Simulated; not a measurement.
# Collinear magnetic orders of MnBi2Te4, part 2 of 2

Wanted: the moments of MnBi2Te4 and the energy of each order that was tried.

Plane-wave spin-polarised DFT; first run at PBEsol with U = 4 eV on Mn d; each input names its own settings.

So far. Step 2 (Order 1, typed as ferro +): The run ends ferromagnetic, with moments up to 4.61 μB.

## (3) Order 2, typed as antiferro q=(0,0,1/2) +−

Level of this step: PBEsol with U = 4 eV on Mn d; plane-wave spin-polarised DFT, collinear, default PAW files, self-consistent single point.

Wavevectors q are in fractions of the reciprocal vectors of the first cell as typed.

Now an order with opposed moments, at the same cutoff and smearing.

To compare like with like, the orbital state of the lowest run so far is carried over.

The cell is doubled to 14 atoms to hold this order.

input.yaml

```yaml
crystal:
  lattice:
    - [2.16685, 1.2510314308, 13.6367666667]
    - [-2.16685, 1.2510314308, 13.6367666667]
    - [0.0, -5.0041257232, 27.2735333334]
  atoms:
    - { symbol: Mn, position: [0.0, 0.0, 0.0], spin: 4.5 }
    - { symbol: Mn, position: [0.0, 0.0, 0.5], spin: -4.5 }
    - { symbol: Bi, position: [0.4249, 0.4249, 0.21245] }
    - { symbol: Bi, position: [0.4249, 0.4249, 0.71245] }
    - { symbol: Bi, position: [0.5751, 0.5751, 0.28755] }
    - { symbol: Bi, position: [0.5751, 0.5751, 0.78755] }
    - { symbol: Te, position: [0.1333, 0.1333, 0.06665] }
    - { symbol: Te, position: [0.1333, 0.1333, 0.56665] }
    - { symbol: Te, position: [0.8667, 0.8667, 0.43335] }
    - { symbol: Te, position: [0.8667, 0.8667, 0.93335] }
    - { symbol: Te, position: [0.2944, 0.2944, 0.1472] }
    - { symbol: Te, position: [0.2944, 0.2944, 0.6472] }
    - { symbol: Te, position: [0.7056, 0.7056, 0.3528] }
    - { symbol: Te, position: [0.7056, 0.7056, 0.8528] }
magnetization:
  spin_polarized: true
kpoints:
  mp_grid: { grid: [8, 8, 4] }
hamiltonian:
  xc: pbesol
  hubbard:
    occupation_matrices:
      a0_more:
        matrix:
          - [0.998, 0.0, 0.0, 0.0, 0.0]
          - [0.0, 0.9937, 0.0, 0.0, 0.0038]
          - [0.0, 0.0, 0.9937, 0.0038, 0.0]
          - [0.0, 0.0, 0.0038, 0.9946, 0.0]
          - [0.0, 0.0038, 0.0, 0.0, 0.9946]
      a0_less:
        matrix:
          - [0.0179, 0.0, 0.0, 0.0, 0.0]
          - [0.0, 0.081, 0.0, 0.0, -0.0457]
          - [0.0, 0.0, 0.081, -0.0457, 0.0]
          - [0.0, 0.0, -0.0457, 0.0526, 0.0]
          - [0.0, -0.0457, 0.0, 0.0, 0.0526]
    sites:
      - { site: 0, l: d, u_eff: 4.0, starting_ns: [{ spin: up, occupation_matrix: a0_more }, { spin: down, occupation_matrix: a0_less }] }
      - { site: 1, l: d, u_eff: 4.0, starting_ns: [{ spin: up, occupation_matrix: a0_less }, { spin: down, occupation_matrix: a0_more }] }
scf:
  occupations: { method: fermi_dirac, width: 0.1 }
  lower_state_search: "off"
checkpoint:
  write: ground.run
  compress: false
  write_wavefunctions: false
  write_every: 100000
```

Command:

```bash
$ dft run input.yaml --threads 8 --pin off --max-ram 15360MiB --backend cpu --events-out ev --progress --plain --runs-dir out
```

Numbers of over 12 decimals in the logs are rounded to 6 here.

The program printed:

```text
[...]
Crystal: 14 atoms, lattice volume = 443.598 Å³
Basis set: ecut = 420 eV, 8683 PW (Γ), FFT grids on a1−a2, a2, −a1−a2+a3
Bands: 137, of which v1, the nominal top of the filled ones, is band 109 counted from 1 (108 counted from 0)
Symmetry: 4 space group operations
[...]
k-points: 78 of 256
[...]
Starting moments: Σ|m| = 9 μB on 2 of 14 sites
Starting magnetic order: antiferromagnet; a translation exchanges its spin sublattices: spin-degenerate at every k-point
[...]
SCF iter   1: F=—  HF=-111940.593828 eV  |F-HF|=—  |Δ(HF+E_count)|=         —  Δρ=1.49e-1 (↑1.49e-1 ↓1.49e-1)  dr2=8.57e2  dr2_m=3.33e1  M=0.000 μB ∫|m|=1.506 μB  β_m=0.30  ethr=3.10e-3  ⟨swp⟩=6.2  Hψ=40417  notcnv=0  defer=507
[...]
SCF iter  13: F=-111917.819182 eV  HF=-111917.819182 eV  |F-HF|=4.95e-9  |Δ(HF+E_count)|=   8.80e-8  Δρ=8.71e-7 (↑8.71e-7 ↓8.71e-7)  dr2=2.21e-8  dr2_m=1.61e-10  M=0.000 μB ∫|m|=9.968 μB  ethr=4.59e-11  ⟨swp⟩=3.0  Hψ=21491  notcnv=0
SCF 1 converged in 13 iterations: F = -111917.819182 eV  dr2 = 2.21e-8
[...]
SCF converged after 13 iterations
Magnetization: 0.0000 μB (109.0000 up, 109.0000 down)
Absolute magnetization: 9.9764 μB (∫|ρ↑−ρ↓|, with the PAW one-centre terms)
[...]
Per-site moments (μB) at R_I (Å): [(4.595762, 1.223481), (-4.595762, 1.223481), (-0.016630, 1.249492), (0.016630, 1.249492), (0.016630, 1.249492), (-0.016630, 1.249492), (-0.00649964, 1.249492), (0.00649964, 1.249492), (0.00649964, 1.249492), (-0.00649964, 1.249492), (-0.00470698, 1.223481), (0.00470698, 1.223481), (0.00470698, 1.223481), (-0.00470698, 1.223481)]
Free energy (F): -111917.819182 eV
[...]
Internal energy: -111917.811655 eV  (E = F + TS)
E sigma→0 (E₀):  -111917.815419 eV
Entropy (-TS):   -0.007527 eV (-0.538 meV/atom)
Fermi energy:    9.524157 eV
[...]
--- Specified on-site occupations, and those of the state reported ---
  electrons in the specified blocks: 10.5194 specified, 10.5261 found
  site 1 (l=d) ↑: largest change of an orbital's occupation 0.0023; electrons 0.2851 specified, 0.2882 found; spectral distance 0.0022
  site 0 (l=d) ↓: largest change of an orbital's occupation 0.0023; electrons 0.2851 specified, 0.2882 found; spectral distance 0.0022
[...]
Occupation matrices written to <dir>
```

Elapsed: 57 s, on 8 threads of Arm Neoverse V2, shared host; peak memory 7.4 GiB; 7.5 min of CPU time.

Site moment by atom:

| atom | site moment (μB) |
| --- | --- |
| Mn1 | 4.60 |
| Mn2 | -4.60 |
| Bi3 | -0.02 |
| Bi4 | 0.02 |
| Bi5 | 0.02 |
| Bi6 | -0.02 |
| Te7 | -0.01 |
| Te8 | 0.01 |
| Te9 | 0.01 |
| Te10 | -0.01 |
| Te11 | 0.00 |
| Te12 | 0.00 |
| Te13 | 0.00 |
| Te14 | 0.00 |

The run ends antiferromagnetic, with moments up to 4.60 μB, 1.01 meV an atom above the first run in free energy.

## (4) Ranking

Lowest of the starts tried; no proof of the ground state. Ranking, by row:

| typed order | final state | order kept | energy over the lowest (meV an atom) | energy (meV a magnetic atom) | largest moment (μB) | net moment (μB a cell) | atoms |
| --- | --- | --- | --- | --- | --- | --- | --- |
| ferro + | ferromagnetic | yes | 0 | 0 | 4.611 | 5.001 | 7 |
| antiferro q=(0,0,1/2) +- | antiferromagnetic | yes | 1.01 | 7.073 | 4.596 | 0 | 14 |

## (5) What came out

```
lowest state found                : ferromagnetic (typed ferro +)
largest site moment in that state : 4.61 μB
net moment a cell in that state   : 5 μB
next state                        : antiferromagnetic, 7.07 meV a magnetic atom higher
```

Of the runs that finished, the ferromagnetic state from the start «ferro +» lies lowest, with moments up to 4.61 μB, 7.1 meV a magnetic atom below the next, an antiferromagnetic state. The moments on Mn change by no more than 1 % between the orders, so they keep their size. A coupling run on the lowest state with moments reads a negative rotation (-0.95 meV a cell at q = (-0.50, -0.50, -0.50) of its cell, a point of a coarse mesh), so another order, collinear or not, may lie lower; for orders in the ranking the self-consistent energies outweigh this reading.

What this leaves open: Only 2 distinct end states were reached, which is no proof of the ground state: further patterns and wavevectors are not in the ranking. The cell is a database entry; whether it is the phase that this substance takes at low temperature was not checked, so the results belong to this structure alone.

[Logs and program files are shortened in this print: banners, set-up blocks, solver, clock and traceback lines can be left out without a mark of their own.]

[Logs are printed without paths, hosts, clocks, repeated set-up lines and the standing remarks that a program may print on its own settings, such as how far it seeks lower states.]

[Hosts, paths, dates, database ids (printed as entryN), source tags and the programs' standing remarks are cut or masked in the printed files.]

[Where a cell is said to come from a database of computed structures, the database is the Materials Project.]
